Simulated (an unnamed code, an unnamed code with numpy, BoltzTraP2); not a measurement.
# Band extrema and thermoelectric coefficients of CuI (Marshite), part 4 of 4

Wanted: the gap, valleys, effective masses and constant-relaxation-time transport of CuI (Marshite).

unnamed code; DFT LDA, scalar-relativistic, plane waves, PAW.

So far, gap on the ground-state mesh (eV): step 2 (a first look on a coarse mesh) 0.937; step 3 (relaxing the structure) 1.22; step 7 (effective masses) 1.22. Also hole density-of-states mass at 300 K (m_e): step 8 (transport from the interpolated bands) 1.79.

The database entry behind the starting cell differs from later determinations by our own check (about 0.15 % long (mineral sample)), so it need not match the best structure at ambient conditions.

## (9) The same bands in BoltzTraP2

A public code on the same bands checks the own sums.

This step: DFT LDA, scalar-relativistic, plane waves, PAW; rigid bands, constant relaxation time (BoltzTraP2 26.3.1).

Command:

```sh
$ btp2 -vv -n 2 interpolate -m 8 -e -0.2 -E 0.2 boltztrap.boltztrap
$ btp2 -vv -n 2 integrate interpolation.bt2 300:1000:300
```

Numbers of over 12 decimals in the logs are rounded to 6 here.

Log:

```text
[... loader messages cut ...]
INFO    │ successfully loaded a VASP calculation
INFO    │ Fermi energy: 0.365246
INFO    │ Number of independent second-order linear response tensors: 1
INFO    │ Nvalence (before BANDANA) = 36.0
INFO    │ BANDANA output
INFO    │ 10 0.113350 0.190543 True
INFO    │ 11 0.154520 0.192593 True
INFO    │ 12 0.185848 0.193518 True
INFO    │ 13 0.249920 0.256992 True
INFO    │ 14 0.253202 0.259418 True
INFO    │ 15 0.258751 0.342819 True
INFO    │ 16 0.267259 0.342819 True
INFO    │ 17 0.272120 0.342819 True
INFO    │ 18 0.387670 0.511153 True
INFO    │ 19 0.444445 0.543471 True
INFO    │ 20 0.517710 0.700540 True
INFO    │ 21 0.517710 0.718355 True
INFO    │ Nvalence (after BANDANA chops off low and high lying bands) = 16.0
INFO    │ there are 256 irreducible k points in the input
INFO    │ 2048 irreducible k points have been requested
INFO    │ 48 unique rotations
INFO    │ 98304 total k points in the sphere
INFO    │ 2374 irreducible k points have been generated
INFO    │ the interpolation took 0.639 s
INFO    │ about to save the results to <dir>
INFO    │ saving the results took 0.142 s
INFO    │ successfully loaded a BT2 calculation
INFO    │ Fermi energy: 0.365246
INFO    │ sucessfully loaded interpolation.bt2
INFO    │ rebuilding the bands took 1.15 s
INFO    │ computing the DOS took 0.873 s
INFO    │ smoothing the DOS took 0.000449 s
INFO    │ Temperatures: [300. 600. 900.]
INFO    │ Fermi level from DFT: 0.365246
INFO    │ Refined Fermi level: 0.365210
INFO    │ Intrinsic chemical potential for each T: [0.36520986 0.36520986 0.36520986]
INFO    │ Chemical potentials: [0.13974287 0.14021754 0.1406922  ... 0.69083167 0.69130634 0.691781  ]
INFO    │ computing the FD moments took 0.232 s
INFO    │ trace output file: interpolation.trace
INFO    │ conductivity/seebeck output file: interpolation.condtens
INFO    │ Hall coefficient output file: interpolation.halltens
INFO    │ JSON output file: interpolation.btj
```

Run time: 5.3 s. Hardware: 2 threads of AMD EPYC 9R45, shared host; peak memory 1.1 GiB; 7.1 s of CPU time.

Resolved: 1.6 or more steps of the interpolation mesh to the thermal or Fermi wavevector, and some 400 points in the thermal shell; interpolated between the rows of .condtens and .halltens to the stated doping; x, y and z agree. Transport, by row:

| T (K) | doping (cm^-3, + holes) | mu - E_VBM (eV) | S x (uV/K) | sigma/tau x (1/(Ω m s)) | kappa_e/tau x (W/(m K s)) | R_H xyz, B along z (cm³/C) | resolved by the mesh |
| --- | --- | --- | --- | --- | --- | --- | --- |
| 300 | -1.00e21 | 2.232 | -37.4 | 6.97e19 | 5.24e14 | -0.00484 | yes |
| 300 | -3.00e20 | 1.934 | -12.6 | 2.48e19 | 1.96e14 | -0.02 | yes |
| 300 | -1.00e20 | 1.639 | -29.5 | 1.19e19 | 8.32e13 | -0.0604 | no |
| 300 | -3.00e19 | 1.436 | -56.2 | 4.37e18 | 3.17e13 | -0.212 | no |
| 300 | -1.00e19 | 1.328 | -95.9 | 1.68e18 | 1.09e13 | -0.627 | no |
| 300 | -1.00e18 | 1.219 | -246.6 | 1.79e17 | 1.05e12 | -6.46 | no |
| 300 | 1.00e18 | 0.1058 | 580.6 | 4.28e16 | 2.31e11 | 6.03 | yes |
| 300 | 1.00e19 | 0.045 | 383.1 | 4.29e17 | 2.32e12 | 0.599 | yes |
| 300 | 3.00e19 | 0.014 | 290.5 | 1.29e18 | 7.01e12 | 0.197 | yes |
| 300 | 1.00e20 | -0.0261 | 193 | 4.30e18 | 2.40e13 | 0.0575 | yes |
| 300 | 3.00e20 | -0.0786 | 113.3 | 1.27e19 | 7.82e13 | 0.0188 | yes |
| 300 | 1.00e21 | -0.1837 | 55.5 | 3.93e19 | 2.72e14 | 0.00531 | yes |
| 600 | -1.00e21 | 2.215 | -72 | 6.90e19 | 1.10e15 | -0.00486 | yes |
| 600 | -3.00e20 | 1.923 | -36.4 | 2.53e19 | 4.03e14 | -0.0194 | yes |
| 600 | -1.00e20 | 1.629 | -50.7 | 1.16e19 | 1.61e14 | -0.0616 | yes |
| 600 | -3.00e19 | 1.422 | -95.4 | 4.29e18 | 5.60e13 | -0.209 | no |
| 600 | -1.00e19 | 1.304 | -158.9 | 1.58e18 | 1.89e13 | -0.631 | no |
| 600 | -1.00e18 | 1.151 | -339 | 1.67e17 | 1.86e12 | -6.38 | yes |
| 600 | 1.00e18 | 0.2697 | 665.7 | 4.15e16 | 4.36e11 | 5.64 | yes |
| 600 | 1.00e19 | 0.1498 | 467.7 | 4.14e17 | 4.38e12 | 0.564 | yes |
| 600 | 3.00e19 | 0.0912 | 373.7 | 1.24e18 | 1.32e13 | 0.187 | yes |
| 600 | 1.00e20 | 0.0226 | 272.4 | 4.12e18 | 4.46e13 | 0.0558 | yes |
| 600 | 3.00e20 | -0.0519 | 184.7 | 1.22e19 | 1.38e14 | 0.0183 | yes |
| 600 | 1.00e21 | -0.1713 | 104 | 3.84e19 | 4.81e14 | 0.00528 | yes |
| 900 | -1.00e21 | 2.188 | -97.4 | 6.83e19 | 1.73e15 | -0.00487 | yes |
| 900 | -3.00e20 | 1.899 | -65.3 | 2.52e19 | 6.89e14 | -0.0195 | yes |
| 900 | -1.00e20 | 1.613 | -77.6 | 1.12e19 | 2.36e14 | -0.0622 | yes |
| 900 | -3.00e19 | 1.397 | -135 | 4.08e18 | 7.61e13 | -0.211 | yes |
| 900 | -1.00e19 | 1.264 | -209.4 | 1.47e18 | 2.58e13 | -0.636 | yes |
| 900 | -1.00e18 | 1.06 | -396.6 | 1.54e17 | 2.61e12 | -6.39 | yes |
| 900 | 1.00e18 | 0.4549 | 714.6 | 3.96e16 | 8.11e11 | 5.41 | yes |
| 900 | 1.00e19 | 0.2757 | 519.4 | 3.95e17 | 6.30e12 | 0.547 | yes |
| 900 | 3.00e19 | 0.189 | 425.2 | 1.18e18 | 1.89e13 | 0.182 | yes |
| 900 | 1.00e20 | 0.0906 | 323 | 3.93e18 | 6.33e13 | 0.0544 | yes |
| 900 | 3.00e20 | -0.0087 | 232.6 | 1.16e19 | 1.93e14 | 0.0179 | yes |
| 900 | 1.00e21 | -0.1488 | 143.3 | 3.70e19 | 6.60e14 | 0.00522 | yes |

Where its mesh resolves the carriers it lies within 3 µV/K of the own sums, in the mean over directions.

## (10) Transport again, with the gap or the interpolation changed

Another number of star functions tests whether the interpolation has settled.

This step: DFT LDA, scalar-relativistic, plane waves, PAW (unnamed code with numpy post-processing).

Mean of the diagonal. Table of Seebeck coefficient by n-type doping:

| n-type doping (cm^-3) | 300 K (μV/K) | 600 K (μV/K) | 900 K (μV/K) |
| --- | --- | --- | --- |
| 1.0e17 | -440 | -535 | -572 |
| 1.0e18 | -247 | -338 | -396 |
| 3.0e18 | - | -248 | -304 |
| 1.0e19 | -91.2 | -159 | -209 |
| 3.0e19 | -48.3 | -94.2 | -134 |
| 1.0e20 | -25.5 | -51.1 | -78 |
| 3.0e20 | -15.2 | -35.3 | -64.5 |
| 1.0e21 | -40 | -72.1 | - |

Mean of the diagonal. Table of Seebeck coefficient by p-type doping:

| p-type doping (cm^-3) | 300 K (μV/K) | 600 K (μV/K) | 900 K (μV/K) |
| --- | --- | --- | --- |
| 1.0e17 | 780 | 865 | 673 |
| 1.0e18 | 582 | 666 | 715 |
| 3.0e18 | 487 | 572 | 623 |
| 1.0e19 | 384 | 468 | 520 |
| 3.0e19 | 292 | 374 | 426 |
| 1.0e20 | 194 | 273 | 323 |
| 3.0e20 | 114 | 185 | 233 |
| 1.0e21 | 55.5 | 104 | 144 |

The hot, lightly doped rows show conduction by both carriers. Its onset is set by the gap, which a semilocal level does not get right.

Settings: bands on 20×20×20 points, 3700 star functions (12 a point), sums on 120×120×120; no shift of the gap.

For p-type 1e18 cm⁻³ at 900 K the Seebeck coefficient goes from 715 to 715 µV/K.

## (11) Summary of results

```yaml
gap: 1.220 eV, direct
valence_band_maximum: Γ
conduction_band_minimum: Γ
electron_masses_m: 0.137, 0.137, 0.137
hole_masses_along_100_from_the_top_branch_down_m: 0.568, 0.568, 0.184
hole_masses_along_111_from_the_top_branch_down_m: 1.24, 1.24, 0.138
seebeck_coefficient_at_300_k_n_type_1e19_cm_minus3_x_y_z: -91, -91, -91 µV/K
seebeck_coefficient_at_300_k_p_type_1e19_cm_minus3_x_y_z: 384, 384, 384 µV/K
```

What this shows: CuI (Marshite) has a direct gap of 1.22 eV at this level, from Γ to Γ, with conductivity masses of 0.14 mₑ (from the curvature) for electrons and 0.66 mₑ (thermal average) for holes. The conduction valley is nearly isotropic. The valence top is 3-fold degenerate, so holes have several branches whose masses depend on direction. Spin–orbit coupling, left out here, would split a branch off, which lowers the hole density of states and the p-type Seebeck coefficient. At 1e20 cm⁻³ and 300 K the power factor over τ is larger for holes, by a factor of 21; equal relaxation times are assumed, which favours heavy bands. BoltzTraP2 and the finer own interpolation differ by 0 µV/K in the median over 29 shared points, 3 at most. In a two-band k·p picture mₑ/m* = 1 + E_P/E_g, which gives a Kane energy of 8 eV: the mass scales with the gap, so a level that opens the gap makes the electrons heavier. Between 1e17 and 1e18 cm⁻³ the Seebeck coefficient of holes falls by 198 µV/K, the (k/e) ln 10 = 198 µV/K a decade of a non-degenerate gas. Semilocal functionals usually give gaps that are too small, and light masses that are too light along with them. Spin–orbit coupling is left out, which can shift and split bands of the heavier elements.

[Launcher and loader lines and one remark on files are left out of these logs.]

[Logs are printed without paths, hosts, clocks, repeated set-up lines and the standing remarks that a program may print on its own settings, such as how far it seeks lower states.]

[Hosts, paths, dates, database ids (printed as entryN), source tags and the programs' standing remarks are cut or masked in the printed files.]
